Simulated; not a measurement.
# MoS2 sheet: optical absorption

Wanted: the polarisability per area and the absorbance of a MoS2 sheet.

Method: DFT, PBE, plane-wave PAW, default files, scalar-relativistic, independent-particle optical response without local fields.

## 1. Starting point

The cell holds 3 atoms: 1 Mo and 2 S. Cell: a = 3.171 Å, b = 3.171 Å, c = 29.915 Å, α = 90.0°, β = 90.0°, γ = 60.0°. It derives from MoS2. One layer cut from layered MoS2. Vacuum lies along c. The height across the vacuum is the one that the program set for its solve, not the one typed.

Coordinates:

```cif
data_structure
_symmetry_space_group_name_H-M 'P 1'
_symmetry_Int_Tables_number 1
_cell_length_a 3.1710
_cell_length_b 3.1710
_cell_length_c 29.9150
_cell_angle_alpha 90.000
_cell_angle_beta 90.000
_cell_angle_gamma 60.000
_cell_volume 260.50
loop_
_atom_site_label
_atom_site_type_symbol
_atom_site_fract_x
_atom_site_fract_y
_atom_site_fract_z
_atom_site_occupancy
Mo1 Mo 0.33333 0.33333 0.31853 1
S2 S 0.00000 0.00000 0.26742 1
S3 S 0.66667 0.66667 0.36963 1
```

## 2. Relaxation

Spectra hang on bond lengths, so the cell is first brought to its minimum.

This step: DFT, PBE, plane-wave PAW, default files, scalar-relativistic, relaxation.

The input, input.yaml:

```yaml
crystal:
  lattice:
    - [3.171, 0.0, 0.0]
    - [1.5855, 2.74616656, 0.0]
    - [0.0, 0.0, 19.05749833]
  atoms:
    - { symbol: Mo, position: [0.33333333, 0.33333333, 0.5] }
    - { symbol: S, position: [0.0, 0.0, 0.41978227] }
    - { symbol: S, position: [0.66666667, 0.66666667, 0.58021773] }
  periodic: [true, true, false]
kpoints:
  mp_grid: { grid: [10, 10, 1] }
scf:
  occupations: { method: fermi_dirac, width: 0.05 }
hamiltonian:
  xc: pbe
  pseudopotentials: { kind: paw }
output:
  forces: true
  stress: true
relax:
  f_tol: 0.02
  max_steps: 50
  cell: {}
```

The run is started by

```sh
$ dft run input.yaml --threads 4 --pin off --max-ram 8192MiB --backend cpu --events-out ev --progress --plain --runs-dir out
```

Numbers of over 12 decimals in the logs are rounded to 6 here.

Output:

```text
Warning: crystal.periodic: the lattice vector that does not repeat stood 0.000° off the slab's normal, 19.057 Å along it as the deck builds it. The run solves the slab on a vector along the normal, 29.915 Å long, with every atom where it was (on the deck's vector they left 16.00 Å outside them, and the widest stretch free of ions among them is 1.53 Å). A fractional position that the run reports is one of the run's ce [...]
crystal.periodic: the lattice vector that does not repeat stood 0.000° off the slab's normal, 19.057 Å along it as the deck builds it. The run solves the slab on a vector along the normal, 29.915 Å long, with every atom where it was (on the deck's vector they left 16.00 Å outside them, and the widest stretch free of ions among them is 1.53 Å). A fractional position that the run reports is one of the run's cell, which [...]
Engine: dft, x86_64-unknown-linux-gnu
Pseudopotentials: kind: paw
Pseudopotential: Mo, paw, valence charge 14, recommended cutoff 420 eV (normal), Mo.paw
Pseudopotential: S, paw, valence charge 6, recommended cutoff 420 eV (normal), S.paw
Functional definition: PBE
  parameter kappa = 0.804
  parameter beta = 0.066725
  exchange = pbe_x(kappa = kappa, mu = beta*pi^2/3)
  correlation = pbe_c(beta = beta)
Crystal: 3 atoms, lattice volume = 260.503 Å³
Basis set: ecut = 420 eV, 5043 PW (Γ), exchange–correlation on 48×48×400 points (8 copies of the dense FFT grid, shifted against one another)
Bands: 17, of which v1, the nominal top of the filled ones, is band 13 counted from 1 (12 counted from 0)
Symmetry: 12 space group operations
Space group: P-3m1 (ITA 164), of the structure as read, at distance tolerance 6.4e-5 Å
k-points: 14 of 100
Non-local potential: Mo, projectors of the file, l = 0: 3, l = 1: 2, l = 2: 2, l = 3: 1
Non-local potential: S, projectors of the file, l = 0: 2, l = 1: 2, l = 2: 2
PAW form: soft (Blöchl's): semilocal exchange-correlation on the pseudo side does not see the compensation charge
PAW one-centre angular grid: Mo, 590 points (default); XC on 64 Gauss nodes
PAW one-centre angular grid: S, 110 points (default); XC on 64 Gauss nodes
Initial density: superposition of atomic densities (neutral atoms: chi_scale 0, normalization atom), corrected by the library's trained network
Initial wavefunctions: pseudopotential atomic-orbital guess
Functional: x = pbe(κ = 0.804, μ = 0.219515), c = pbe(β = 0.066725)
SCF iter   1: F=—  HF=-6761.921729 eV  |F-HF|=—  |Δ(HF+E_count)|=         —  Δρ=2.91e-3  dr2=1.47e-2  ethr=1.77e-3  ⟨swp⟩=14.7  Hψ=2382  notcnv=0
preconditioner: auto → LDOS  [insulator: Δε(μ)=0.398 eV  Ē_g=8.073 eV  σ=0.050 eV  W_gap=0.62  n_scr=16 (ndim 8)  ℏωp=9.8 eV  f_vac=0.767  D(μ)=1.15/eV (n_scr^D=8)  ε∞_Penn≈2.5  β→1.0]
SCF iter   2: F=—  HF=-6761.921770 eV  |F-HF|=—  |Δ(HF+E_count)|=   4.18e-5  Δρ=1.46e-3  dr2=6.31e-3  ethr=5.66e-5  ⟨swp⟩=3.1  Hψ=757  notcnv=0
SCF iter   3: F=—  HF=-6761.919754 eV  |F-HF|=—  |Δ(HF+E_count)|=   2.02e-3  Δρ=2.06e-4  dr2=1.85e-4  ethr=2.43e-5  ⟨swp⟩=3.4  Hψ=540  notcnv=0
SCF iter   4: F=—  HF=-6761.919750 eV  |F-HF|=—  |Δ(HF+E_count)|=   3.51e-6  Δρ=5.84e-5  dr2=9.66e-6  ethr=7.12e-7  ⟨swp⟩=3.6  Hψ=546  notcnv=0
SCF iter   5: F=—  HF=-6761.919615 eV  |F-HF|=—  |Δ(HF+E_count)|=   1.36e-4  Δρ=1.43e-5  dr2=5.19e-7  ethr=3.72e-8  ⟨swp⟩=2.8  Hψ=471  notcnv=0
SCF iter   6: F=-6761.919615 eV  HF=-6761.919615 eV  |F-HF|=8.29e-8  |Δ(HF+E_count)|=   3.06e-7  Δρ=3.28e-6  dr2=1.94e-8  ethr=3.85e-10  ⟨swp⟩=8.4  Hψ=1357  notcnv=0
SCF 1 converged in 6 iterations: F = -6761.919615 eV  dr2 = 1.94e-8
  greatest PAW one-centre occupation: 0.998 electrons in one spin orbital (limit 2), on the Mo atom at site 0 (counted from 0), in its partial waves of l = 0
relax step   1: F+E_penalty+E_count = -6761.91961490 eV  Δ(F+E_penalty+E_count) = +0.000e0 eV  max|allowed force component| = 1.101e0 eV/Å  Δτ_max = 0.0000 Å  P = +3.787 N/m  Ω = 260.503 Å³  fix = [c, alpha, beta]  reactions: c +0.000 N/m  (6 SCF iters, dr2 threshold 1.00e-7 eV, accepted)
Crystal: 3 atoms, lattice volume = 261.680 Å³
Basis set: ecut = 420 eV, 5127 PW (Γ), exchange–correlation on 48×48×400 points (8 copies of the dense FFT grid, shifted against one another)
Initial density: handed on by an earlier stage of this run
Initial wavefunctions: those handed on with the density
iter 1 solved again at ethr=1.84e-4 eV; its pass at ethr=3.10e-3 eV (dr2=4.79e-2 eV) is discarded
SCF iter   1: F=—  HF=-6761.996410 eV  |F-HF|=—  |Δ(HF+E_count)|=         —  Δρ=2.78e-3  dr2=4.20e-2  ethr=1.84e-4  ⟨swp⟩=2.1  Hψ=2013  notcnv=0
preconditioner: auto → LDOS  [metal: Δε(μ)=0.185 eV  Ē_g=7.781 eV  σ=0.050 eV  W_gap=0.48  n_scr=16 (ndim 8)  ℏωp=9.7 eV  f_vac=0.762  D(μ)=1.00/eV (n_scr^D=6)  β→1.0]
SCF iter   2: F=—  HF=-6761.994704 eV  |F-HF|=—  |Δ(HF+E_count)|=   1.71e-3  Δρ=2.00e-3  dr2=3.24e-2  ethr=1.61e-4  ⟨swp⟩=2.7  Hψ=407  notcnv=0
SCF iter   3: F=—  HF=-6761.990544 eV  |F-HF|=—  |Δ(HF+E_count)|=   4.16e-3  Δρ=2.61e-4  dr2=3.39e-4  ethr=1.25e-4  ⟨swp⟩=2.7  Hψ=409  notcnv=0
SCF iter   4: F=—  HF=-6761.990752 eV  |F-HF|=—  |Δ(HF+E_count)|=   2.08e-4  Δρ=1.16e-4  dr2=8.15e-5  ethr=1.30e-6  ⟨swp⟩=3.1  Hψ=511  notcnv=0
SCF iter   5: F=—  HF=-6761.990614 eV  |F-HF|=—  |Δ(HF+E_count)|=   1.39e-4  Δρ=3.21e-5  dr2=5.69e-6  ethr=3.14e-7  ⟨swp⟩=2.9  Hψ=425  notcnv=0
SCF iter   6: F=—  HF=-6761.990613 eV  |F-HF|=—  |Δ(HF+E_count)|=   9.37e-7  Δρ=1.49e-5  dr2=1.10e-6  ethr=2.19e-8  ⟨swp⟩=3.6  Hψ=549  notcnv=0
SCF iter   7: F=-6761.990613 eV  HF=-6761.990613 eV  |F-HF|=1.45e-8  |Δ(HF+E_count)|=   9.78e-8  Δρ=2.85e-6  dr2=3.32e-8  ethr=1.15e-9  ⟨swp⟩=6.9  Hψ=1156  notcnv=0
SCF 2 converged in 7 iterations: F = -6761.990613 eV  dr2 = 3.32e-8
relax step   2: F+E_penalty+E_count = -6761.99061273 eV  Δ(F+E_penalty+E_count) = -7.100e-2 eV  max|allowed force component| = 1.942e-1 eV/Å  Δτ_max = 0.0769 Å  P = -0.325 N/m  Ω = 261.680 Å³  energy of the carried Pulay correction = -2.980e-5 eV  fix = [c, alpha, beta]  reactions: c -0.000 N/m  (7 SCF iters, dr2 threshold 3.00e-7 eV, accepted)
Crystal: 3 atoms, lattice volume = 262.751 Å³
Basis set: ecut = 420 eV, 5175 PW (Γ), exchange–correlation on 48×48×400 points (8 copies of the dense FFT grid, shifted against one another)
iter 1 solved again at ethr=2.71e-6 eV; its pass at ethr=3.10e-3 eV (dr2=7.05e-4 eV) is discarded
SCF iter   1: F=—  HF=-6761.993644 eV  |F-HF|=—  |Δ(HF+E_count)|=         —  Δρ=4.95e-4  dr2=7.40e-4  ethr=2.71e-6  ⟨swp⟩=4.6  Hψ=2196  notcnv=0
preconditioner: auto → LDOS  [insulator: Δε(μ)=0.218 eV  Ē_g=7.777 eV  σ=0.050 eV  W_gap=0.55  n_scr=16 (ndim 8)  ℏωp=9.7 eV  f_vac=0.764  D(μ)=1.09/eV (n_scr^D=8)  ε∞_Penn≈2.6  β→1.0]
SCF iter   2: F=—  HF=-6761.993566 eV  |F-HF|=—  |Δ(HF+E_count)|=   7.74e-5  Δρ=2.78e-4  dr2=3.50e-4  ethr=2.71e-6  ⟨swp⟩=3.1  Hψ=495  notcnv=0
SCF iter   3: F=—  HF=-6761.993520 eV  |F-HF|=—  |Δ(HF+E_count)|=   4.66e-5  Δρ=5.77e-5  dr2=1.61e-5  ethr=1.34e-6  ⟨swp⟩=3.3  Hψ=484  notcnv=0
SCF iter   4: F=—  HF=-6761.993395 eV  |F-HF|=—  |Δ(HF+E_count)|=   1.24e-4  Δρ=8.78e-6  dr2=1.48e-7  ethr=1.15e-9  ⟨swp⟩=6.5  Hψ=1552  notcnv=0
SCF iter   5: F=-6761.993395 eV  HF=-6761.993395 eV  |F-HF|=4.62e-9  |Δ(HF+E_count)|=   5.17e-8  Δρ=1.67e-6  dr2=1.23e-8  ethr=5.70e-10  ⟨swp⟩=4.0  Hψ=1107  notcnv=0
SCF 3 converged in 5 iterations: F = -6761.993395 eV  dr2 = 1.23e-8
relax step   3: F+E_penalty+E_count = -6761.99339546 eV  Δ(F+E_penalty+E_count) = -2.783e-3 eV  max|allowed force component| = 1.235e-2 eV/Å  Δτ_max = 0.0154 Å  P = -0.010 N/m  Ω = 262.751 Å³  energy of the carried Pulay correction = -5.681e-5 eV  fix = [c, alpha, beta]  reactions: c -0.000 N/m  (5 SCF iters, dr2 threshold 3.00e-7 eV, accepted)
Initial wavefunctions: pseudopotential atomic-orbital guess (no wavefunctions were taken with the density)
iter 1 solved again at ethr=1.02e-7 eV; its pass at ethr=3.10e-3 eV (dr2=2.65e-5 eV) is discarded
SCF iter   1: F=—  HF=-6761.993270 eV  |F-HF|=—  |Δ(HF+E_count)|=         —  Δρ=2.46e-5  dr2=5.18e-8  ethr=1.02e-7  ⟨swp⟩=6.5  Hψ=3545  notcnv=0
preconditioner: auto → LDOS  [insulator: Δε(μ)=0.223 eV  Ē_g=7.782 eV  σ=0.050 eV  W_gap=0.55  n_scr=16 (ndim 8)  ℏωp=9.7 eV  f_vac=0.764  D(μ)=1.09/eV (n_scr^D=8)  ε∞_Penn≈2.6  β→1.0]
SCF iter   2: F=—  HF=-6761.993447 eV  |F-HF|=—  |Δ(HF+E_count)|=   1.77e-4  Δρ=1.32e-6  dr2=6.24e-9  ethr=1.99e-10  ⟨swp⟩=4.9  Hψ=797  notcnv=0
SCF iter   3: F=—  HF=-6761.993447 eV  |F-HF|=—  |Δ(HF+E_count)|=   4.19e-7  Δρ=6.79e-7  dr2=1.67e-9  ethr=2.40e-11  ⟨swp⟩=3.2  Hψ=549  notcnv=0
SCF iter   4: F=—  HF=-6761.993447 eV  |F-HF|=—  |Δ(HF+E_count)|=   3.76e-7  Δρ=1.20e-7  dr2=3.08e-11  ethr=6.41e-12  ⟨swp⟩=3.6  Hψ=555  notcnv=0
SCF iter   5: F=-6761.993447 eV  HF=-6761.993447 eV  |F-HF|=6.03e-9  |Δ(HF+E_count)|=   4.23e-8  Δρ=3.17e-8  dr2=7.06e-12  ethr=1.00e-12  ⟨swp⟩=10.4  Hψ=1694  notcnv=0
SCF 4 converged in 5 iterations: F = -6761.993447 eV  dr2 = 7.06e-12
relax step   4: F+E_penalty+E_count = -6761.99344704 eV  Δ(F+E_penalty+E_count) = -5.158e-5 eV  max|allowed force component| = 1.237e-2 eV/Å  Δτ_max = 0.0000 Å  P = -0.011 N/m  Ω = 262.751 Å³  fix = [c, alpha, beta]  reactions: c -0.000 N/m  stress off target by 1.05e-2 N/m on what of the cell is left free  SCF on the basis re-selected at this cell (its energy is not comparable with the rows above)  (5 SCF iters)
basis re-selected at this cell: Δ(F+E_penalty+E_count) = -5.158e-5 eV, ΔP = -0.001 N/m vs the last step (what re-selecting the basis moved, of the pressure what is left beyond the Pulay correction that the steps carried, after the strain that the cell walked since its last selection, with what the two solves' SCF thresholds leave and, on support functions, any second-order correction that the steps lacked; it is no m [...]
SCF converged after 5 iterations
Free energy (F): -6761.993447 eV
Harris-Foulkes:  -6761.993447 eV  (|F-HF|=6.03e-9)
Internal energy: -6761.984590 eV  (E = F + TS)
E sigma→0 (E₀):  -6761.989018 eV
Entropy (-TS):   -0.008857 eV (-2.952 meV/atom)
Fermi energy:    -5.105337 eV
--- Per-component energies (eV) ---
  E_band       = -576.406063
  E_kinetic    = 654.017597
  E_local      = -43794.632478  (includes V_loc(G=0)·N_el)
  E_nonlocal   = 199.328180
  E_hartree    = 21460.846680
  E_xc         = -377.420559
  E_vxc        = -403.522238  (∫ρ·V_xc dr)
  E_paw        = -4401.485895  (= ΣΔE_a)
  E_vpaw       = -153.290254  (= ΣTr[D̂ρ^β])
  E_aug_tail   = 0.000047  (compensation charges beyond the density's cutoff)
  E_ewald      = 19497.361838
  E_smearing   = -0.008857  (= −TS)
  E_closure    = 0.000000  (closes the sum)
  Σ components = -6761.993447   (vs F -6761.993447, Δ=0.00e0)
--- Forces (eV/Å), atoms counted from 1 ---
  atom   1  Mo     0.00000000     0.00000000     0.00000000
  atom   2  S      0.00000000     0.00000000     0.01236695
  atom   3  S      0.00000000    -0.00000000    -0.01236695
  max |Σ_I F_I| component: 4.63e-18 eV/Å
--- 2D stress c σ (N/m, compression-positive) ---
       -0.010510       0.000000      -0.000000
       -0.000000      -0.010510      -0.000000
       -0.000000      -0.000000      -0.000000
  P = ½ c Tr σ = -0.0105 N/m
--- Relaxed structure (3 steps of the walk, 3 accepted, 1 SCFs on fresh bases) ---
  F+E_penalty+E_count = -6761.99344704 eV   max|allowed force component| = 1.237e-2 eV/Å   (the final SCF, on the basis selected at the relaxed cell)
  cell:  # Å, volume = 262.7513 Å³
    - [3.184657, 0, 0]
    - [1.592328, 2.757994, 0]
    - [0, 0, 29.914997]
  atoms:
    - { symbol: Mo, position: [0.333333, 0.333333, 0.318527] }
    - { symbol: S, position: [-2.1531466599604367e-18, 0, 0.265369] }
    - { symbol: S, position: [0.666667, 0.666667, 0.371686] }
```

Run time: 9.9 s. Hardware: 4 threads of Intel Xeon Platinum 8175M at 2.50GHz (Skylake/Cascade Lake), shared host; peak memory 0.62 GiB; 25 s of CPU time.

With the open boundary the program solves in a cell lengthened to 29.9 Å along the normal; volumes below are of that cell.

Step by step:

```tsv
step	energy less that of the first step (eV)	largest force component (eV/Å)	volume (Å³)
1	0.0000	1.1008	260.50
2	-0.0710	0.1942	261.68
3	-0.0738	0.0124	262.75
4*	-0.0738	0.0124	262.75
```

Relaxation steps marked * repeat the geometry before them on a plane-wave basis chosen anew for their cell, so energy and pressure can jump there.

Forces are held to the 12 operations that the run works with; a distortion that breaks them can't arise in this run.

```tsv
cell as run	before	after	change
a (Å)	3.171	3.185	+0.4 %
b (Å)	3.171	3.185	+0.4 %
```

The atoms that moved most (Å, along periodic axes as changes of fractional coordinates times the final cell, across vacuum about the mean position):

```tsv
atom	dx	dy	dz	length
S3	0.000	0.000	0.061	0.061
S2	0.000	0.000	-0.061	0.061
```

Final coordinates:

```
Mo S
1.0
     3.18466    0.00000    0.00000
     1.59233    2.75799    0.00000
     0.00000    0.00000   29.91500
Mo S
1 2
Direct
  0.33333 0.33333 0.31853
  0.00000 0.00000 0.26537
  0.66667 0.66667 0.37169
```

The relaxation ends with a largest force component of 0.012 eV/Å.

## 3. Ground state and bands

First the ground state: is it a metal or has it a gap?

This step: DFT, PBE, plane-wave PAW, default files, scalar-relativistic, ground state.

The cell differs from the one that the last finished run ended in (c 29.915 → 18.180 Å).

The input, input.yaml:

```yaml
crystal:
  lattice:
    - [3.1846569968, 0.0, 0.0]
    - [1.5923284984, 2.7579938616, 0.0]
    - [0.0, 0.0, 18.18]
  atoms:
    - { symbol: Mo, position: [0.3333333333, 0.3333333333, 0.5] }
    - { symbol: S, position: [0.0, 0.0, 0.4125276644] }
    - { symbol: S, position: [0.6666666667, 0.6666666667, 0.5874723356] }
kpoints:
  mp_grid: { grid: [10, 10, 1] }
  band_path:
    path:
      - [0.0, 0.0, 0.0]
      - [0.0, -0.5, 0.0]
      - [0.33333333, -0.33333333, 0.0]
      - [0.0, 0.0, 0.0]
    npoints: 20
scf:
  occupations: { method: fermi_dirac, width: 0.05 }
  n_extra_bands: 7
hamiltonian:
  xc: pbe
  pseudopotentials: { kind: paw }
output:
  forces: true
  stress: true
  populations: true
  write_bands: true
```

Output:

```text
[...]
Crystal: 3 atoms, lattice volume = 159.680 Å³
Basis set: ecut = 420 eV, 3145 PW (Γ), exchange–correlation on 48×48×250 points (8 copies of the dense FFT grid, shifted against one another)
Bands: 20, of which v1, the nominal top of the filled ones, is band 13 counted from 1 (12 counted from 0)
Symmetry: 12 space group operations
[...]
k-points: 14 of 100
[...]
SCF iter   1: F=—  HF=-6761.994872 eV  |F-HF|=—  |Δ(HF+E_count)|=         —  Δρ=3.18e-3  dr2=1.89e-2  ethr=1.77e-3  ⟨swp⟩=10.1  Hψ=2006  notcnv=0  defer=6
[...]
SCF iter   6: F=-6761.993451 eV  HF=-6761.993451 eV  |F-HF|=4.33e-8  |Δ(HF+E_count)|=   2.47e-7  Δρ=4.15e-6  dr2=2.05e-8  ethr=3.85e-10  ⟨swp⟩=12.9  Hψ=1512  notcnv=0
SCF 1 converged in 6 iterations: F = -6761.993451 eV  dr2 = 2.05e-8
[...]
NSCF: frozen V_eff on 61 k-points
SCF converged after 6 iterations
Free energy (F): -6761.993451 eV
[...]
Internal energy: -6761.984594 eV  (E = F + TS)
E sigma→0 (E₀):  -6761.989022 eV
Entropy (-TS):   -0.008857 eV (-2.952 meV/atom)
Fermi energy:    0.343348 eV
[...]
--- Forces (eV/Å), atoms counted from 1 ---
  atom   1  Mo     0.00000000    -0.00000000     0.00000000
  atom   2  S      0.00000000     0.00000000     0.01237730
  atom   3  S     -0.00000000    -0.00000000    -0.01237730
  max |Σ_I F_I| component: 9.25e-18 eV/Å
--- Stress (GPa, compression-positive) ---
       -0.005835       0.000000       0.000000
        0.000000      -0.005835       0.000000
        0.000000       0.000000      -0.039499
  P = ⅓ Tr σ = -0.0171 GPa (-0.171 kbar)
--- Band table (eV; the first three rows and the last of 14) ---
  k-point 0: bands = [... 9 lower, -2.6339, -0.6169, -0.5773, -0.5773, 0.1341, 0.1341, 3.5007, 3.5007, ... 3 higher]
  k-point 1: bands = [... 9 lower, -2.2220, -1.4417, -1.0660, -0.6464, 0.4137, 0.5943, 3.0324, 3.4271, ... 3 higher]
  k-point 2: bands = [... 9 lower, -3.1248, -1.8633, -1.5310, -0.8828, 0.7110, 1.0150, 2.6557, 3.3884, ... 3 higher]
  k-point 13: bands = [... 9 lower, -3.8212, -3.4470, -3.1794, 0.6050, 0.6803, 1.4954, 3.0393, 3.9758, ... 3 higher]
--- Löwdin populations: 3 sites ---
  site symbol       q [e]
     0     Mo     13.6260
     1      S      6.0889
     2      S      6.0889
  spilling = 0.007545 (of n_electrons = 26.000000)
```

Run time: 2.2 s. Hardware: 4 threads; peak memory 0.48 GiB; 7.8 s of CPU time.

In the SCF lines HF is the Harris–Foulkes energy and dr2 the Hartree energy of the density residual, in eV; the loop may stop once dr2 is under the threshold and the program's other checks hold. Hψ counts applications of the Hamiltonian.

This step gave:

| Item | Value |
| --- | --- |
| free energy | -6761.9935 eV |
| Fermi energy | 0.3433 eV |
| electrons | 26 |
| symmetry operations | 12 |
| gap on the path | 0 eV |

There are states at the Fermi level within the smearing, so the occupations stay smeared and the carriers get a Drude term. The cell is left with forces up to 0.01 eV/Å after its relaxation.

[end of part 1 of 2]

[Logs are printed without paths, hosts, clocks, repeated set-up lines and the standing remarks that a program may print on its own settings, such as how far it seeks lower states.]

[Hosts, paths, dates, database ids (printed as entryN), source tags and the programs' standing remarks are cut or masked in the printed files.]
